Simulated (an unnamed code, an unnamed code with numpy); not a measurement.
# Carriers in MoS2, part 3 of 3

Wanted: the gap, valleys, effective masses and constant-relaxation-time transport of MoS2.

unnamed code; DFT PBEsol, scalar-relativistic, plane waves, PAW; PAW set soft_1.

So far. Step 5 (Bands over the whole zone): On this path the gap is indirect, 1.00 eV, with the valence top at T and the conduction bottom between Γ and S0. The least direct gap is 1.81 eV. Step 8 (Effective masses): The refined gap is 0.988 eV, 114 meV under the value on the ground-state mesh, which misses an extremum.

## Step 9: Transport from the interpolated bands

Boltzmann transport with one relaxation time: doping only moves the chemical potential, and τ drops out of the Seebeck and Hall coefficients.

This step: DFT PBEsol, scalar-relativistic, plane waves, PAW; PAW set soft_1 (unnamed code with numpy post-processing).

This step gave:

- hole density-of-states mass at 300 K: 0.837 m_e, all valleys
- electron density-of-states mass at 300 K: 2.32 m_e, all valleys; rough where light
- gap used: 0.988 eV

Rigid bands, constant relaxation time; rows that the mesh does not resolve are left out; y agrees with x. Transport, by row, the first 40 of 48 rows:

| T (K) | doping (cm^-3, + holes) | mu - E_VBM (eV) | S x (uV/K) | S z (uV/K) | sigma/tau x (1/(Ω m s)) | sigma/tau z (1/(Ω m s)) | kappa_e/tau x (W/(m K s)) | kappa_e/tau z (W/(m K s)) | S² sigma/tau x (W/(m K² s)) | S² sigma/tau z (W/(m K² s)) | R_H, B along z (cm³/C) | Lorenz number (1e-8 V²/K²) | conductivity mass (m_e) | minority/majority carriers | mean S with tau ~ 1/DOS (uV/K) |
| --- | --- | --- | --- | --- | --- | --- | --- | --- | --- | --- | --- | --- | --- | --- | --- |
| 300 | -1.00e21 | 1.136 | -78.4 | -69.5 | 3.45e19 | 4.25e19 | 2.56e14 | 2.92e14 | 2.12e11 | 2.05e11 | -0.00597 | 2.41 | 0.758 | 1.60e-21 | -23.8 |
| 300 | -3.00e20 | 1.05 | -129.9 | -129 | 1.11e19 | 1.40e19 | 7.24e13 | 8.76e13 | 1.88e11 | 2.33e11 | -0.0201 | 2.13 | 0.699 | 1.50e-19 | -85.3 |
| 300 | -1.00e20 | 1.002 | -205.9 | -205.9 | 3.82e18 | 4.80e18 | 2.29e13 | 2.81e13 | 1.62e11 | 2.04e11 | -0.0605 | 1.98 | 0.679 | 2.80e-18 | -158.1 |
| 300 | -3.00e19 | 0.9633 | -302.4 | -302.6 | 1.16e18 | 1.46e18 | 6.70e12 | 8.25e12 | 1.06e11 | 1.33e11 | -0.202 | 1.91 | 0.671 | 4.20e-17 | -252 |
| 300 | -1.00e19 | 0.9327 | -394.8 | -395.2 | 3.88e17 | 4.87e17 | 2.21e12 | 2.73e12 | 6.05e10 | 7.61e10 | -0.605 | 1.89 | 0.669 | 4.10e-16 | -343.5 |
| 300 | -3.00e18 | 0.9008 | -497.8 | -498.1 | 1.17e17 | 1.46e17 | 6.62e11 | 8.16e11 | 2.89e10 | 3.63e10 | -2.02 | 1.88 | 0.668 | 4.70e-15 | -446.1 |
| 300 | -1.00e18 | 0.8722 | -592.3 | -592.6 | 3.89e16 | 4.88e16 | 2.21e11 | 2.72e11 | 1.36e10 | 1.71e10 | -6.05 | 1.88 | 0.668 | 4.30e-14 | -540.5 |
| 300 | -1.00e17 | 0.8126 | -790.6 | -790.9 | 3.89e15 | 4.88e15 | 2.20e10 | 2.72e10 | 2.43e9 | 3.05e9 | -60.5 | 1.88 | 0.668 | 4.30e-12 | -738.7 |
| 300 | 1.00e17 | 0.1359 | 669.6 | 668.3 | 3.33e15 | 3.29e15 | 1.87e10 | 1.80e10 | 1.49e9 | 1.47e9 | 62.4 | 1.85 | 0.85 | 4.30e-12 | 621.7 |
| 300 | 1.00e18 | 0.0759 | 471.6 | 470.2 | 3.33e16 | 3.29e16 | 1.87e11 | 1.80e11 | 7.40e9 | 7.28e9 | 6.24 | 1.86 | 0.85 | 4.20e-14 | 423.9 |
| 300 | 3.00e18 | 0.0466 | 377.8 | 376.3 | 9.98e16 | 9.87e16 | 5.63e11 | 5.42e11 | 1.42e10 | 1.40e10 | 2.08 | 1.86 | 0.85 | 4.50e-15 | 330.6 |
| 300 | 1.00e19 | 0.0123 | 276.9 | 275.2 | 3.32e17 | 3.29e17 | 1.90e12 | 1.83e12 | 2.55e10 | 2.49e10 | 0.624 | 1.89 | 0.852 | 3.60e-16 | 231.7 |
| 300 | 3.00e19 | -0.0251 | 190 | 187.7 | 9.92e17 | 9.80e17 | 5.89e12 | 5.67e12 | 3.58e10 | 3.45e10 | 0.208 | 1.96 | 0.855 | 2.80e-17 | 149.1 |
| 300 | 1.00e20 | -0.0857 | 108.7 | 105.8 | 3.28e18 | 3.19e18 | 2.11e13 | 2.02e13 | 3.88e10 | 3.57e10 | 0.0626 | 2.13 | 0.866 | 8.10e-19 | 77 |
| 300 | 3.00e20 | -0.1863 | 57.4 | 55.6 | 9.72e18 | 9.12e18 | 6.73e13 | 6.34e13 | 3.20e10 | 2.82e10 | 0.021 | 2.31 | 0.888 | 5.50e-21 | 35.8 |
| 300 | 1.00e21 | -0.4046 | 27.2 | 24.6 | 3.07e19 | 2.75e19 | 2.22e14 | 1.98e14 | 2.26e10 | 1.67e10 | 0.00635 | 2.41 | 0.951 | 3.60e-25 | 12.8 |
| 600 | -1.00e21 | 1.111 | -144.2 | -132.6 | 3.31e19 | 3.84e19 | 4.17e14 | 4.73e14 | 6.87e11 | 6.76e11 | -0.00592 | 2.08 | 0.809 | 2.60e-11 | -68.8 |
| 600 | -3.00e20 | 1.013 | -221.9 | -212.6 | 1.05e19 | 1.27e19 | 1.32e14 | 1.48e14 | 5.15e11 | 5.72e11 | -0.02 | 2.04 | 0.755 | 5.70e-10 | -148.9 |
| 600 | -1.00e20 | 0.9443 | -307.3 | -299.3 | 3.55e18 | 4.34e18 | 4.40e13 | 4.93e13 | 3.35e11 | 3.89e11 | -0.0602 | 2 | 0.739 | 6.50e-9 | -235.4 |
| 600 | -3.00e19 | 0.8776 | -407.6 | -400.1 | 1.07e18 | 1.31e18 | 1.32e13 | 1.48e13 | 1.78e11 | 2.10e11 | -0.201 | 1.98 | 0.733 | 7.90e-8 | -336 |
| 600 | -1.00e19 | 0.8195 | -501.3 | -493.9 | 3.59e17 | 4.39e17 | 4.39e12 | 4.92e12 | 9.01e10 | 1.07e11 | -0.603 | 1.97 | 0.731 | 7.30e-7 | -429.7 |
| 600 | -3.00e18 | 0.7567 | -604.7 | -597.3 | 1.08e17 | 1.32e17 | 1.32e12 | 1.48e12 | 3.94e10 | 4.71e10 | -2.01 | 1.97 | 0.73 | 8.20e-6 | -533.1 |
| 600 | -1.00e18 | 0.6998 | -699.1 | -691.8 | 3.59e16 | 4.40e16 | 4.45e11 | 4.98e11 | 1.75e10 | 2.10e10 | -6.02 | 2 | 0.73 | 7.40e-5 | -627.1 |
| 600 | -1.00e17 | 0.5811 | -883.3 | -878.9 | 3.64e15 | 4.45e15 | 1.06e11 | 1.09e11 | 2.84e9 | 3.44e9 | -58.7 | 4.58 | 0.726 | 0.0073 | -771.9 |
| 600 | 1.00e17 | 0.3265 | 744.4 | 736.5 | 3.33e15 | 3.23e15 | 1.05e11 | 1.17e11 | 1.85e9 | 1.75e9 | 60.7 | 5.52 | 0.861 | 0.0073 | 708.1 |
| 600 | 1.00e18 | 0.2075 | 563 | 559.2 | 3.28e16 | 3.18e16 | 3.76e11 | 3.54e11 | 1.04e10 | 9.93e9 | 6.26 | 1.89 | 0.868 | 7.30e-5 | 514.2 |
| 600 | 3.00e18 | 0.1501 | 468.8 | 465 | 9.84e16 | 9.52e16 | 1.11e12 | 1.04e12 | 2.16e10 | 2.06e10 | 2.09 | 1.86 | 0.869 | 8.00e-6 | 420 |
| 600 | 1.00e19 | 0.0856 | 366.1 | 362.3 | 3.28e17 | 3.17e17 | 3.71e12 | 3.48e12 | 4.39e10 | 4.16e10 | 0.627 | 1.87 | 0.87 | 6.90e-7 | 317.9 |
| 600 | 3.00e19 | 0.0224 | 274.3 | 270.4 | 9.81e17 | 9.47e17 | 1.13e13 | 1.06e13 | 7.38e10 | 6.92e10 | 0.209 | 1.9 | 0.872 | 6.80e-8 | 227.7 |
| 600 | 1.00e20 | -0.0613 | 179.8 | 176 | 3.25e18 | 3.11e18 | 3.89e13 | 3.64e13 | 1.05e11 | 9.62e10 | 0.0628 | 1.98 | 0.879 | 4.10e-9 | 137.5 |
| 600 | 3.00e20 | -0.1747 | 107.3 | 104 | 9.63e18 | 8.99e18 | 1.25e14 | 1.14e14 | 1.11e11 | 9.73e10 | 0.021 | 2.14 | 0.898 | 1.50e-10 | 72.1 |
| 600 | 1.00e21 | -0.3968 | 57.4 | 50.8 | 3.05e19 | 2.71e19 | 4.57e14 | 3.79e14 | 1.01e11 | 6.97e10 | 0.00636 | 2.44 | 0.959 | 6.20e-13 | 23.1 |
| 900 | -1.00e21 | 1.072 | -187.5 | -178.4 | 3.03e19 | 3.42e19 | 4.71e14 | 5.34e14 | 1.07e12 | 1.09e12 | -0.00588 | 1.73 | 0.891 | 1.00e-7 | -110.2 |
| 900 | -3.00e20 | 0.9536 | -278.8 | -268.9 | 9.55e18 | 1.11e19 | 1.52e14 | 1.71e14 | 7.42e11 | 8.01e11 | -0.0199 | 1.75 | 0.841 | 1.60e-6 | -198.7 |
| 900 | -1.00e20 | 0.8604 | -369 | -359.2 | 3.23e18 | 3.78e18 | 5.16e13 | 5.80e13 | 4.40e11 | 4.88e11 | -0.0598 | 1.75 | 0.825 | 1.60e-5 | -288.6 |
| 900 | -3.00e19 | 0.7641 | -470.8 | -461.1 | 9.75e17 | 1.14e18 | 1.59e13 | 1.78e13 | 2.16e11 | 2.43e11 | -0.2 | 1.78 | 0.82 | 1.80e-4 | -389.5 |
| 900 | -1.00e19 | 0.6782 | -562.6 | -553.4 | 3.26e17 | 3.83e17 | 6.35e12 | 6.91e12 | 1.03e11 | 1.17e11 | -0.595 | 2.1 | 0.817 | 0.0017 | -473.7 |
| 900 | -3.00e18 | 0.5858 | -640.4 | -636 | 1.01e17 | 1.18e17 | 5.32e12 | 5.26e12 | 4.15e10 | 4.79e10 | -1.86 | 5.5 | 0.805 | 0.018 | -476.6 |
| 900 | -1.00e18 | 0.5097 | -579 | -601 | 4.21e16 | 4.83e16 | 9.59e12 | 9.20e12 | 1.41e10 | 1.75e10 | -3.58 | 23.8 | - | 0.13 | -142.1 |
| 900 | -1.00e17 | 0.4392 | -157.8 | -233.9 | 2.68e16 | 2.88e16 | 1.44e13 | 1.46e13 | 6.67e8 | 1.58e9 | -0.781 | 58.7 | - | 0.78 | 355.8 |

Mean of the diagonal. Seebeck coefficient against p-type doping:

| p-type doping (cm^-3) | 300 K (μV/K) | 600 K (μV/K) | 900 K (μV/K) |
| --- | --- | --- | --- |
| 1.0e17 | 669 | 742 | -19.3 |
| 1.0e18 | 471 | 562 | 419 |
| 3.0e18 | 377 | 468 | 492 |
| 1.0e19 | 276 | 365 | 416 |
| 3.0e19 | 189 | 273 | 326 |
| 1.0e20 | 108 | 179 | 228 |
| 3.0e20 | 56.8 | 106 | 148 |
| 1.0e21 | 26.3 | 55.2 | 87.6 |

The density of states has structure finer than the step of the table below, so its rows give means over 0.1 eV, whole bins alone (the curve runs from -1.5 to 2.48 eV). Peaks (eV: height): -1.42: 4.47, 1.78: 6.36, 1.90: 4.96, 2.22: 7.74.

Density of states against energy, zero at the valence-band maximum; means over each step:

energy (eV), density of states (states/eV/cell) and a bar:
```
     -1.4       3.77 ####################
     -1.3       2.89 ###############
     -1.2       2.52 #############
     -1.1       2.13 ###########
     -1.0       2.09 ###########
     -0.9       1.54 ########
     -0.8       1.05 #####
     -0.7       0.83 ####
     -0.6       0.44 ##
     -0.5       0.25 #
     -0.4       0.21 #
     -0.3       0.17 #
     -0.2       0.14 #
     -0.1       0.09 
      0.0       0.02 
      0.1       0.00 
      0.2       0.00 
      0.3       0.00 
      0.4       0.00 
      0.5       0.00 
      0.6       0.00 
      0.7       0.00 
      0.8       0.00 
      0.9       0.00 
      1.0       0.13 #
      1.1       0.44 ##
      1.2       1.00 #####
      1.3       1.57 ########
      1.4       2.02 ###########
      1.5       2.25 ############
      1.6       2.89 ###############
      1.7       4.15 ######################
      1.8       4.35 #######################
      1.9       4.23 ######################
      2.0       3.47 ##################
      2.1       3.18 #################
      2.2       5.74 ##############################
      2.3       4.93 ##########################
      2.4       4.31 #######################
```

The hot, lightly doped rows show conduction by both carriers. Its onset is set by the gap, which a semilocal level does not get right.

Settings: bands on 12×12×12 points, 1081 star functions (5 a point), sums on 88×88×88; no shift of the gap.

The thermal density-of-states mass of electrons, 2.3 mₑ, agrees with 2.1 mₑ from the curvature and the valley count.

## Step 10: Outcome

| Property | Result |
| --- | --- |
| gap | 0.988 eV, indirect |
| valence-band maximum | T |
| conduction-band minimum | k = (0, 0.18, -0.18) |
| electron masses (mₑ) | 0.538, 0.609, 0.792 |
| electron valleys | 6 |
| hole masses (mₑ) | 0.818, 0.847, 0.847 |
| Seebeck coefficient at 300 K, n-type 1e19 cm⁻³ (x, y, z) | -395, -395, -395 µV/K |
| Seebeck coefficient at 300 K, p-type 1e19 cm⁻³ (x, y, z) | 277, 277, 275 µV/K |

**Reading.** MoS2 has an indirect gap of 0.99 eV at this level, from T to k = (0, 0.18, -0.18), with conductivity masses of 0.63 mₑ (from the curvature) for electrons and 0.84 mₑ for holes. At 1e20 cm⁻³ and 300 K the power factor over τ is larger for electrons, by a factor of 4.7; equal relaxation times are assumed, which favours heavy bands. At low doping and high temperature, carriers excited across this gap cut the Seebeck coefficient and raise the Lorenz number. Between 1e17 and 1e18 cm⁻³ the Seebeck coefficient of holes falls by 198 µV/K, the (k/e) ln 10 = 198 µV/K a decade of a non-degenerate gas. The Lorenz number goes from 1.85 there (1.86 for one parabolic band at constant τ) to 2.41 at 1e21 cm⁻³, near the degenerate limit of 2.44, in 1e-8 V²/K². Semilocal functionals usually give gaps that are too small, and light masses that are too light along with them. Spin–orbit coupling is left out, which can shift and split bands of the heavier elements. The PAW files were made for PBE, whichever functional acts on the valence electrons. If the crystal is layered, the relaxed spacing and all that follows from it lack the dispersion forces that bind the layers.

Measured cost of this study's runs, whether or not they are used above (unnamed code, PBEsol, MoS2, 3 atoms, cutoff 420 eV), all on 8 threads of Arm Neoverse V2, shared host:

| run | k-mesh | dense mesh | runs | wall time |
| --- | --- | --- | --- | --- |
| SCF | 6×6×6 | – | 1 | 0.53 s |
| cell relaxation | 9×9×9 | – | 2 | 2.7 to 8.5 s each |
| SCF, dense-mesh levels and bands, from a saved state | 9×9×9 | 12×12×12 | 1 | 3.3 s |
| SCF and states at listed k-points, from a saved state | 9×9×9 | – | 3 | 1.4 to 2.7 s each |

Each time is that of one step. Some steps read the files of earlier runs, which need not all be listed here.

[Launcher and loader lines and one remark on files are left out of these logs.]

[Logs are printed without paths, hosts, clocks, repeated set-up lines and the standing remarks that a program may print on its own settings, such as how far it seeks lower states.]

[Hosts, paths, dates, database ids (printed as entryN), source tags and the programs' standing remarks are cut or masked in the printed files.]
